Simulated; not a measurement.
# AlAu (Pm-3m): a soft mode frozen in

Wanted: the energy along a soft mode of AlAu (Pm-3m) and the structure at the end.

Main program and level: unnamed code; DFT LDA, scalar-relativistic, plane waves, norm-conserving pseudopotentials.

## Step 1: The structure

The structure is cubic, space group Pm-3m (No. 221). The conventional cell has a = 3.147 Å, b = 3.147 Å, c = 3.147 Å, α = 90.00°, β = 90.00°, γ = 90.00°. Al has 8 Au at 2.73 Å nearest. Nearest to Au lie 8 Al at 2.73 Å. Farther neighbours are not listed.

## Step 2: Response at finite wavevector

The cell comes from relaxations at this level that are not shown. Stability and thermal properties need the whole zone. Linear response on a 4×4×4 q mesh gives force constants as far as a supercell of that size would.

The input, input.yaml:

```yaml
crystal:
  lattice:
    - [3.1472634365, 0.0, 0.0]
    - [0.0, 3.1472634365, 0.0]
    - [0.0, 0.0, 3.1472634365]
  atoms:
    - { symbol: Al, position: [0.0, 0.0, 0.0] }
    - { symbol: Au, position: [0.5, 0.5, 0.5] }
kpoints:
  mp_grid: { grid: [12, 12, 12] }
hamiltonian:
  xc: lda
  pseudopotentials: { kind: nc }
scf:
  occupations: { method: methfessel_paxton, width: 0.15 }
output:
  eigenvalues: true
phonons:
  method: dfpt
  qmesh: [4, 4, 4]
  temperatures: { t_max: 1000, t_step: 50 }
  qpath:
    path:
      - [[0.0, 0.0, 0.0], [0.0, 0.5, 0.0], [0.5, 0.5, 0.0], [0.0, 0.0, 0.0], [0.5, 0.5, 0.5], [0.0, 0.5, 0.0]]
      - [[0.5, 0.5, 0.5], [0.5, 0.5, 0.0]]
    npoints: 10
```

Started as:

```
dft run input.yaml --threads 4 --pin off --max-ram 7168MiB --backend cpu --events-out ev --progress --plain --runs-dir out
```

What it wrote:

```text
Engine: dft, aarch64-unknown-linux-gnu
Pseudopotentials: kind: nc
Pseudopotential: Al, nc, valence charge 3, recommended cutoff 598.650497 eV (normal), Al.nc.paw (PseudoDojo's, or run here from an input of PseudoDojo's: the run reads no file of this project's for it)
Pseudopotential: Au, nc, valence charge 19, recommended cutoff 1034.032677 eV (normal), Au.nc.paw (PseudoDojo's, or run here from an input of PseudoDojo's: the run reads no file of this project's for it)
Functional definition: SPW92
  exchange = slater_x
  correlation = pw_c
Crystal: 2 atoms, lattice volume = 31.174 Å³
Basis set: ecut = 1034.032677 eV, 2373 PW (Γ), exchange–correlation on 72×72×72 points (8 copies of the dense FFT grid, shifted against one another)
Bands: 15, of which v1, the nominal top of the filled ones, is band 11 counted from 1 (10 counted from 0)
Symmetry: 48 space group operations
k-points: 84 of 1728
Non-local potential: Al, projectors of the file, l = 0: 2, l = 1: 2, l = 2: 2
Non-local potential: Au, projectors of the file, l = 0: 2, l = 1: 2, l = 2: 2, l = 3: 1
Initial density: superposition of atomic densities (chi_scale 0.1, normalization cell, long waves kept (reshape's long-wave potential 0.00 eV rms))
Initial wavefunctions: pseudopotential atomic-orbital guess
Functional: x = slater, c = lda
SCF iter   1: F=—  HF=-4081.408588 eV  |F-HF|=—  |Δ(HF+E_count)|=         —  Δρ=1.17e-1  dr2=5.10e0  ethr=3.10e-3  ⟨swp⟩=7.2  Hψ=8164  notcnv=0
preconditioner: auto → none  [metal: Δε(μ)=0.020 eV  Ē_g=9.695 eV  σ=0.150 eV  W_gap=0.11  n_scr=6 (ndim 8)  ℏωp=24.9 eV  f_vac=0.000  D(μ)=0.73/eV (n_scr^D=6)  sad-step TF]
SCF iter   2: F=—  HF=-4080.165355 eV  |F-HF|=—  |Δ(HF+E_count)|=    1.24e0  S|Δr|=    0.00e0  Δρ=3.29e-2  dr2=2.96e-1  ethr=3.10e-3  ⟨swp⟩=4.3  Hψ=3469  notcnv=0  defer=7
SCF iter   3: F=—  HF=-4080.080702 eV  |F-HF|=—  |Δ(HF+E_count)|=   8.47e-2  S|Δr|=    0.00e0  Δρ=9.06e-3  dr2=1.83e-2  ethr=1.35e-3  ⟨swp⟩=2.0  Hψ=1956  notcnv=0  defer=7
SCF iter   4: F=—  HF=-4080.075352 eV  |F-HF|=—  |Δ(HF+E_count)|=   5.35e-3  S|Δr|=    0.00e0  Δρ=1.00e-3  dr2=1.37e-4  ethr=8.31e-5  ⟨swp⟩=2.1  Hψ=1877  notcnv=0  defer=6
SCF iter   5: F=—  HF=-4080.075340 eV  |F-HF|=—  |Δ(HF+E_count)|=   1.15e-5  S|Δr|=    0.00e0  Δρ=1.07e-4  dr2=2.81e-6  ethr=6.21e-7  ⟨swp⟩=2.3  Hψ=2413  notcnv=0  defer=6
SCF iter   6: F=—  HF=-4080.075339 eV  |F-HF|=—  |Δ(HF+E_count)|=   1.66e-6  S|Δr|=    0.00e0  Δρ=3.07e-5  dr2=1.32e-7  ethr=1.28e-8  ⟨swp⟩=2.5  Hψ=2010  notcnv=0  defer=6
SCF iter   7: F=—  HF=-4080.075339 eV  |F-HF|=—  |Δ(HF+E_count)|=   5.19e-7  S|Δr|=    0.00e0  Δρ=4.59e-6  dr2=6.95e-9  ethr=6.01e-10  ⟨swp⟩=2.1  Hψ=1889  notcnv=0  defer=6
SCF iter   8: F=—  HF=-4080.075339 eV  |F-HF|=—  |Δ(HF+E_count)|=   1.48e-9  S|Δr|=    0.00e0  Δρ=6.74e-7  dr2=1.65e-10  ethr=3.16e-11  ⟨swp⟩=2.2  Hψ=1924  notcnv=0  defer=6
SCF iter   9: F=-4080.075339 eV  HF=-4080.075339 eV  |F-HF|=1.82e-12  |Δ(HF+E_count)|=  2.68e-11  S|Δr|=    0.00e0  Δρ=4.65e-8  dr2=9.43e-13  ethr=1.00e-12  ⟨swp⟩=12.3  Hψ=9367  notcnv=0
SCF 1 converged in 9 iterations: F = -4080.075339 eV  dr2 = 9.43e-13
Initial density: read from a saved state, or passed on in memory by an earlier SCF of this step, an earlier step, the calling program or the single point that the run made first
iter 1 solved again at ethr=1.49e-7 eV; its pass at ethr=3.10e-3 eV (dr2=3.28e-5 eV) is discarded
SCF iter   1: F=—  HF=-4080.075340 eV  |F-HF|=—  |Δ(HF+E_count)|=         —  Δρ=2.21e-6  dr2=1.14e-9  ethr=1.49e-7  ⟨swp⟩=5.3  Hψ=13686  notcnv=0
eigensolver tolerance schedule: the retry pair's looser diagonalisation over-reported the residual by 28892.58 of it (diagonalisation noise at an unbounded share of the residual, at the tolerance the schedule requests for it); recorded, not acted on — ethr = c·dr2/N_el stays at c = 1.0e-1
preconditioner: auto → none  [metal: Δε(μ)=0.048 eV  Ē_g=10.587 eV  σ=0.150 eV  W_gap=0.27  n_scr=6 (ndim 8)  ℏωp=24.9 eV  f_vac=0.002  D(μ)=0.53/eV (n_scr^D=0)]
SCF iter   2: F=—  HF=-4080.075339 eV  |F-HF|=—  |Δ(HF+E_count)|=   5.73e-7  S|Δr|=    0.00e0  Δρ=2.63e-6  dr2=2.04e-9  ethr=5.17e-12  ⟨swp⟩=4.5  Hψ=3950  notcnv=0
SCF iter   3: F=—  HF=-4080.075339 eV  |F-HF|=—  |Δ(HF+E_count)|=  5.30e-10  S|Δr|=    0.00e0  Δρ=1.06e-6  dr2=2.65e-10  ethr=5.17e-12  ⟨swp⟩=2.2  Hψ=1911  notcnv=0
SCF iter   4: F=—  HF=-4080.075339 eV  |F-HF|=—  |Δ(HF+E_count)|=  5.32e-11  S|Δr|=    0.00e0  Δρ=7.23e-7  dr2=1.22e-10  ethr=1.20e-12  ⟨swp⟩=1.1  Hψ=1268  notcnv=0
SCF iter   5: F=—  HF=-4080.075339 eV  |F-HF|=—  |Δ(HF+E_count)|=  3.32e-11  S|Δr|=    0.00e0  Δρ=3.35e-7  dr2=2.55e-11  ethr=1.00e-12  ⟨swp⟩=1.1  Hψ=1267  notcnv=0
SCF iter   6: F=—  HF=-4080.075339 eV  |F-HF|=—  |Δ(HF+E_count)|=  9.09e-13  S|Δr|=    0.00e0  Δρ=3.22e-7  dr2=2.39e-11  ethr=1.00e-12  ⟨swp⟩=5.4  Hψ=4226  notcnv=0
SCF iter   7: F=-4080.075339 eV  HF=-4080.075339 eV  |F-HF|=5.46e-12  |Δ(HF+E_count)|=  6.82e-12  S|Δr|=    0.00e0  Δρ=1.62e-7  dr2=5.99e-12  ethr=1.00e-12  ⟨swp⟩=2.1  Hψ=3433  notcnv=0
SCF 2 converged in 7 iterations: F = -4080.075339 eV  dr2 = 5.99e-12
phonons: the bands overlap, so this run is a metal and interpolates without the dipole-dipole term. If the crystal is really an insulator or semiconductor, its LO-TO splitting is missing
NSCF: frozen V_eff on 84 k-points
WARN: eigensolver did not converge (k=79): 1 band(s) unlocked after 2 eigensolves, warm-restarted (20 sweeps on the last) at ethr=1.05e-12 eV (storage-precision floor; scheduled 1.00e-12 eV) (lowest unlocked band 14, counted from 0; max residual 1.59e-5 eV among the unlocked bands, 1.59e-5 eV over every band; other slots of this pass that fall short are told together in one closing line; warning suppressed until the next SCF loop or pass starts)
NSCF: frozen V_eff on 196 k-points
DFPT response loops at q = (0, 0, 0) (fractional): preconditioner auto → Kerker (q_TF=auto, 2.574 Å⁻¹) (partly filled bands, converged f_vac=0.002); β = 1.00, the filter's whole step (`scf.mixing.beta` (0.50) is not read by the response loops under this deck's `scf.mixing.preconditioner`; to damp them name `kerker` or `kerker_dos`, under which they read `scf.mixing.beta`, and type it under 1.00, their step now; both keys bind the ground state too); Broyden in place of MSR1
NSCF: frozen V_eff on 1176 k-points
DFPT response loops at q = (0, 0, 0.25) (fractional): mixed as the last ones told, above
NSCF: frozen V_eff on 686 k-points
DFPT response loops at q = (0, 0, -0.5) (fractional): mixed as the last ones told, above
NSCF: frozen V_eff on 2016 k-points
DFPT response loops at q = (0, 0.25, 0.25) (fractional): mixed as the last ones told, above
NSCF: frozen V_eff on 1176 k-points
DFPT response loops at q = (0, 0.25, -0.5) (fractional): mixed as the last ones told, above
NSCF: frozen V_eff on 686 k-points
DFPT response loops at q = (0, -0.5, -0.5) (fractional): mixed as the last ones told, above
NSCF: frozen V_eff on 1872 k-points
DFPT response loops at q = (0.25, 0.25, 0.25) (fractional): mixed as the last ones told, above
NSCF: frozen V_eff on 2016 k-points
DFPT response loops at q = (0.25, 0.25, -0.5) (fractional): mixed as the last ones told, above
NSCF: frozen V_eff on 1176 k-points
DFPT response loops at q = (0.25, -0.5, -0.5) (fractional): mixed as the last ones told, above
NSCF: frozen V_eff on 392 k-points
DFPT response loops at q = (-0.5, -0.5, -0.5) (fractional): mixed as the last ones told, above
SCF converged after 9 iterations
Stability not checked: this state was not tested for a lower state beside it, because cold or Methfessel-Paxton smearing, or corrected tetrahedra, fill the levels in a way that the test cannot read (fill_not_monotonic; see scf.lower_state_search)
Free energy (F): -4080.075339 eV
Harris-Foulkes:  -4080.075339 eV  (|F-HF|=1.82e-12)
Internal energy: -4080.075713 eV  (E = F + TS)
E sigma→0 (E₀):  -4080.075433 eV
Entropy (-TS):   0.000373 eV (0.187 meV/atom)
Fermi energy:    16.453250 eV
--- Per-component energies (eV) ---
  E_band       = -284.917030
  E_kinetic    = 1178.123032
  E_local      = -3013.042564  (includes V_loc(G=0)·N_el)
  E_nonlocal   = 72.992884
  E_hartree    = 1007.955714
  E_xc         = -715.396331
  E_vxc        = -538.901860  (∫ρ·V_xc dr)
  E_ewald      = -2610.708446
  E_smearing   = 0.000373  (= −TS)
  E_closure    = -0.000000  (closes the sum)
  Σ components = -4080.075339   (vs F -4080.075339, Δ=0.00e0)
--- Band table (eV; the first three rows and the last of 84) ---
  k-point 0: bands = [... 7 lower, 11.4687, 11.4687, 11.4687, 19.2442, 19.2442, 19.2442, 23.6888, 24.0568]
  k-point 1: bands = [... 7 lower, 11.3881, 11.3881, 11.4773, 18.3772, 19.4344, 19.4344, 23.8890, 23.9096]
  k-point 2: bands = [... 7 lower, 11.1806, 11.1806, 11.5010, 16.7787, 19.9707, 19.9707, 23.5207, 24.0655]
  k-point 83: bands = [... 7 lower, 12.4781, 12.4781, 16.0712, 17.1571, 17.1571, 17.1571, 18.7690, 20.3177]
--- Phonons (Γ-DFPT): 2 representative perturbations + reference (Σ response iterations 5) ---
  ASR residual: 2.231e-5 → 0.000e0 eV/Å²; symmetrization residual: 1.027e-5 eV/Å²
  ASR residual per site (eV/Å²): 7.48e-6 2.23e-5
  Γ frequencies (cm⁻¹): 0.00 0.00 0.00 159.48 159.48 159.48
--- Phonons (arbitrary-q DFPT): 10 irreducible q on the 4×4×4 mesh ---
  q = [0.0000, 0.0000, 0.0000] (star 1, of the zone-centre solve; hermiticity 9.25e-6, symmetrization 1.96e-14): -0.00 0.00 0.00 159.48 159.48 159.48
  q = [0.0000, 0.0000, 0.2500] (star 6, 4 solved perturbations in 1848 linear systems a pass and spin channel, the states on 588 of 1728 k-point pairs; hermiticity 3.13e-7, symmetrization 1.04e-12, the responses' own estimated error 1.2e-4 eV/Å²): 20.34 20.34 68.10 175.96 175.96 231.95
  q = [0.0000, 0.0000, -0.5000] (star 3, 4 solved perturbations in 1078 linear systems a pass and spin channel, the states on 343 of 1728 k-point pairs; hermiticity 1.73e-13, symmetrization 7.74e-13, the responses' own estimated error 1.4e-4 eV/Å²): 30.39 30.39 86.21 183.95 183.95 286.80
  q = [0.0000, 0.2500, 0.2500] (star 12, 4 solved perturbations in 3108 linear systems a pass and spin channel, the states on 1008 of 1728 k-point pairs; hermiticity 1.70e-6, symmetrization 2.94e-14, the responses' own estimated error 9.7e-5 eV/Å²): -5.99 20.84 70.78 177.84 209.84 249.22
  q = [0.0000, 0.2500, -0.5000] (star 12, 6 solved perturbations on 588 of 1728 k-point pairs; hermiticity 1.91e-6, symmetrization 8.23e-14, the responses' own estimated error 1.1e-4 eV/Å²): 18.02 51.26 53.94 177.62 221.26 266.50
  q = [0.0000, -0.5000, -0.5000] (star 3, 4 solved perturbations in 1078 linear systems a pass and spin channel, the states on 343 of 1728 k-point pairs; hermiticity 1.20e-5, symmetrization 1.91e-13, the responses' own estimated error 9.2e-5 eV/Å²): -46.70 -46.70 -42.15 168.31 243.31 243.31
  q = [0.2500, 0.2500, 0.2500] (star 8, 2 solved perturbations on 936 of 1728 k-point pairs; hermiticity 2.72e-6, symmetrization 8.75e-13, the responses' own estimated error 8.6e-5 eV/Å²): 40.52 40.52 52.19 208.18 208.18 240.13
  q = [0.2500, 0.2500, -0.5000] (star 12, 4 solved perturbations in 3108 linear systems a pass and spin channel, the states on 1008 of 1728 k-point pairs; hermiticity 5.71e-6, symmetrization 4.23e-13, the responses' own estimated error 9.3e-5 eV/Å²): 33.51 37.68 54.17 206.80 214.36 249.74
  q = [0.2500, -0.5000, -0.5000] (star 6, 4 solved perturbations in 1848 linear systems a pass and spin channel, the states on 588 of 1728 k-point pairs; hermiticity 4.40e-6, symmetrization 3.79e-13, the responses' own estimated error 9.0e-5 eV/Å²): 30.86 30.86 57.35 201.42 235.17 235.17
  q = [-0.5000, -0.5000, -0.5000] (star 1, 2 solved perturbations on 196 of 1728 k-point pairs; hermiticity 7.53e-13, symmetrization 1.75e-13, the responses' own estimated error 7.8e-5 eV/Å²): 66.30 66.30 66.30 218.87 218.87 218.87
  sum rule: each row above includes the acoustic sum rule's correction from the zone centre's row sums; it moved no ω² by more than (0.27 cm⁻¹)²
  mesh force constants: q→R imaginary residual 4.54e-18; ASR residual 2.231e-5 → 0.000e0 eV/Å²; symmetrization residual 4.441e-15 eV/Å²
  interpolated dispersion: 62 rows × 6 modes
  density of states and harmonic sums: on the 20×20×20 q-mesh, interpolated from the force constants of a 4×4×4 supercell (no non-analytic term)
  largest difference from the sums on the solved wave vectors: F 3.96e-2 eV, S 4.79e-5 and C_V 8.80e-6 eV/K
  zero-point energy: 0.047117 eV/cell   skipped modes (ω ≤ 0): 104, of them read as no rigid motion or as one in doubt: 101 (2.791e-1 modes/cell left out, lowest -46.70 cm⁻¹)   left out of the sums: 4.66e-2 of the cell's modes: C_V's classical limit lies that fraction below 3 k_B per atom; for a crystal, a wire or a layer, F and S can be off by more, and a phonons.interpolated_qmesh denser along its periods is the remedy for the sampling
```

Elapsed: 7.3 min, on 4 threads of Arm Neoverse V1, shared host; peak memory 3.3 GiB.

The column dr2 measures how far the density is from self-consistency, as an energy; F and HF (Harris–Foulkes) agree once it is small.

Numbers from this step:

```yaml
volume_per_atom: 15.59 Å³
gap_on_the_k_mesh: 0 eV
sum_rule_residual_before_enforcement: 2.23e-5 eV/Å²
lowest_frequency_on_the_path: -46.70 cm⁻¹
point_group: m-3m
highest_frequency_on_the_path_or_at_a_solved_wavevector: 286.8 cm⁻¹
highest_optical_mode_at_the_zone_centre_no_lo_to_term: 159.5 cm⁻¹
lowest_optical_zone_centre_mode: 159.5 cm⁻¹
lowest_mode_on_the_q_mesh_acoustic_modes_at_gamma_apart: -46.7 cm⁻¹
```

Frequencies (cm⁻¹) solved at each irreducible wavevector; negative means imaginary. Frequencies by wavevector, by row:

```
q in reciprocal lattice units  star  mode 1  mode 2  mode 3  mode 4  mode 5  mode 6
                        0 0 0     1       0       0       0   159.5   159.5   159.5
                     0 0 0.25     6    20.3    20.3    68.1     176     176   231.9
                     0 0 -0.5     3    30.4    30.4    86.2   183.9   183.9   286.8
                  0 0.25 0.25    12      -6    20.8    70.8   177.8   209.8   249.2
                  0 0.25 -0.5    12      18    51.3    53.9   177.6   221.3   266.5
                  0 -0.5 -0.5     3   -46.7   -46.7   -42.1   168.3   243.3   243.3
               0.25 0.25 0.25     8    40.5    40.5    52.2   208.2   208.2   240.1
               0.25 0.25 -0.5    12    33.5    37.7    54.2   206.8   214.4   249.7
               0.25 -0.5 -0.5     6    30.9    30.9    57.4   201.4   235.2   235.2
               -0.5 -0.5 -0.5     1    66.3    66.3    66.3   218.9   218.9   218.9
```

Interpolated from a 4×4×4 q mesh. Phonon branches along the path, in cm⁻¹:

```
    point  branch 1  branch 2  branch 3  branch 4  branch 5  branch 6
        Γ         0         0         0       160       160       160
  halfway        20        20        68       176       176       232
        X        30        30        86       184       184       287
  halfway        18        51        54       178       221       266
        M       -47       -47       -42       168       243       243
  halfway        -6        21        71       178       210       249
        Γ         0         0         0       160       160       160
  halfway        40        40        52       208       208       240
        R        66        66        66       219       219       219
  halfway        34        38        54       207       214       250
        X        30        30        86       184       184       287
jump to R        66        66        66       219       219       219
  halfway        31        31        57       201       235       235
        M       -47       -47       -42       168       243       243
```

The phonon branches as a text plot (rows in cm⁻¹):

```
    280 |      *****                                   ***
    266 |     *     *                                **
    252 |    *       **  *****                      *
    238 |   *        ******   *        ****       **         ****
    224 |           *      **        **    *********      ***
    210 |          *         * *        ***       ****     **
    196 |  *      *           *     *  *             ***     *
    183 |   ********       ******    **                 **    **
    169 |***        *******    *** **                           *
    155 |*                       **
    141 |
    127 |
    113 |
     99 |
     85 |     ****                                      **
     71 |   **    **       ****              *****     *  **
     58 |          *      *    *    *****  ***  ***** *    ***
     44 |  *      * *           *       *****     ******    *
     30 | *  ******* *   *       * *   *           ***  **   **
     16 |****              ******    **
      2 |*           *           ****
    -12 |           *     ********
    -26 |            **  **                                   **
    -40 |             ****                                     **
         Γ      X      M          Γ            R        X|R     M
```

Symmetry leaves 10 wavevectors to solve. The lowest mode among them, the acoustic zeros apart, lies at q = (0, -0.5, -0.5) and is imaginary, 46.7i cm⁻¹, so the energy falls along it.

## Step 3: The mode frozen in, largest atomic shift 0 Å

The mode followed lies at q = (0, -0.5, -0.5) with frequency 46.7i cm⁻¹ and is 2-fold degenerate, the softest among the wavevectors solved. At small amplitude the distorted cell has space group no. 51 by a symmetry search on the positions. The undistorted cell that holds it gives the zero of energy on the same k mesh.

System of this step: AlAu. The structure is cubic, space group Pm-3m (No. 221). The conventional cell has a = 3.147 Å, b = 3.147 Å, c = 3.147 Å, α = 90.00°, β = 90.00°, γ = 90.00°. Al has 8 Au at 2.73 Å nearest. Nearest to Au lie 8 Al at 2.73 Å. Farther neighbours are not listed.

input.yaml, the sections that differ from step 2:

```yaml
crystal:
  lattice:
    - [-3.1472634365, 0.0, 0.0]
    - [0.0, -3.1472634365, -3.1472634365]
    - [0.0, -3.1472634365, 3.1472634365]
  atoms:
    - { symbol: Al, position: [0.0, 1.0, 0.0] }
    - { symbol: Al, position: [0.0, 0.5, 0.5] }
    - { symbol: Au, position: [0.5, 0.0, 0.5] }
    - { symbol: Au, position: [0.5, 0.5, 0.0] }
kpoints:
  mp_grid: { grid: [12, 10, 10] }
output:
  forces: true
  stress: true
  eigenvalues: true
# hamiltonian, scf: as in step 2
# phonons: removed
```

What it wrote:

```text
[...]
Crystal: 4 atoms, lattice volume = 62.349 Å³
Basis set: ecut = 1034.032677 eV, 4733 PW (Γ)
Bands: 27, of which v1, the nominal top of the filled ones, is band 22 counted from 1 (21 counted from 0)
Symmetry: 32 space group operations
[...]
k-points: 147 of 1200
[...]
k-point 0: bands = [... 18 lower, 12.4205, 12.6190, 12.6190, 15.1376, 17.4512, 19.2454, 19.2454, 19.2455, ... 1 higher]
  k-point 1: bands = [... 18 lower, 11.9236, 12.1735, 13.1612, 15.5323, 17.7049, 18.9153, 19.0041, 19.3836, ... 1 higher]
  k-point 2: bands = [... 18 lower, 11.3899, 11.4364, 13.8316, 16.0300, 18.2378, 18.4104, 18.5817, 19.7850, ... 1 higher]
  k-point 146: bands = [... 18 lower, 12.6185, 12.6185, 12.6191, 12.6191, 15.1374, 15.1374, 17.4505, 17.4505, ... 1 higher]
[key lines of the parts left out:]
SCF converged after 7 iterations
Free energy (F): -8160.146797 eV
Fermi energy:    16.482014 eV
P = ⅓ Tr σ = 0.1892 GPa (1.892 kbar)
```

It took 10 s on 4 threads; peak memory 0.81 GiB.

Numbers from this step:

```
pressure                         : 0.1892 GPa
energy from the undistorted cell : 0 meV/atom
```

The run ends at a pressure of 0.19 GPa.

(Part 1 of 3 ends here.)

[Logs are printed without paths, hosts, clocks, repeated set-up lines and the standing remarks that a program may print on its own settings, such as how far it seeks lower states.]

[Hosts, paths, dates, database ids (printed as entryN), source tags and the programs' standing remarks are cut or masked in the printed files.]
